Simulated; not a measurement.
Two G0W0 runs on AlH3 (R-3c).

```
Al H
1.0
     2.22465    1.28440    3.93457
    -2.22465    1.28440    3.93457
     0.00000   -2.56880    3.93457
Al H
2 6
Direct
  0.00000 0.00000 0.00000
  0.50000 0.50000 0.50000
  0.87800 0.62200 0.25000
  0.25000 0.87800 0.62200
  0.62200 0.25000 0.87800
  0.12200 0.37800 0.75000
  0.75000 0.12200 0.37800
  0.37800 0.75000 0.12200
```

The cell and positions come from the Crystallography Open Database and are kept as given unless a step says otherwise. PAW set soft_2, made with PBE.

The first (start PBE, 4×4×4 mesh, 433 empty bands, screening to 200 eV; 1 × NVIDIA H100 80GB HBM3 (shared by 3 runs) with 3 threads of AMD EPYC 7R13 (Zen 3), shared host) gave, on its mesh: starting gap 2.30 eV, G0W0 gap 4.45 eV, RPA ε∞ (mean) 4.16, 14 s.

Question: The second changes frequency model from contour deformation to plasmon pole. What does it give?

It gave: starting gap 2.30 eV, G0W0 gap 4.44 eV, RPA ε∞ (mean) 4.16, 15 s. The G0W0 gap moves by −0.01 eV, +0.00 eV from the start and −0.01 eV from the correction.

Limits: not at the basis limit.

[Paths, hosts, dates, memory and timing lines, banners, echoed tables and standing remarks are left out of the program output.]

[Logs are printed without paths, hosts, clocks, repeated set-up lines and the standing remarks that a program may print on its own settings, such as how far it seeks lower states.]

[Runs of the session that timed out or met a known fault of the program may be left out.]

[Cells called generated may have been cut or substituted from an entry of the Crystallography Open Database or the Materials Project.]

[Hosts, paths, dates, database ids (printed as entryN), source tags and the programs' standing remarks are cut or masked in the printed files.]
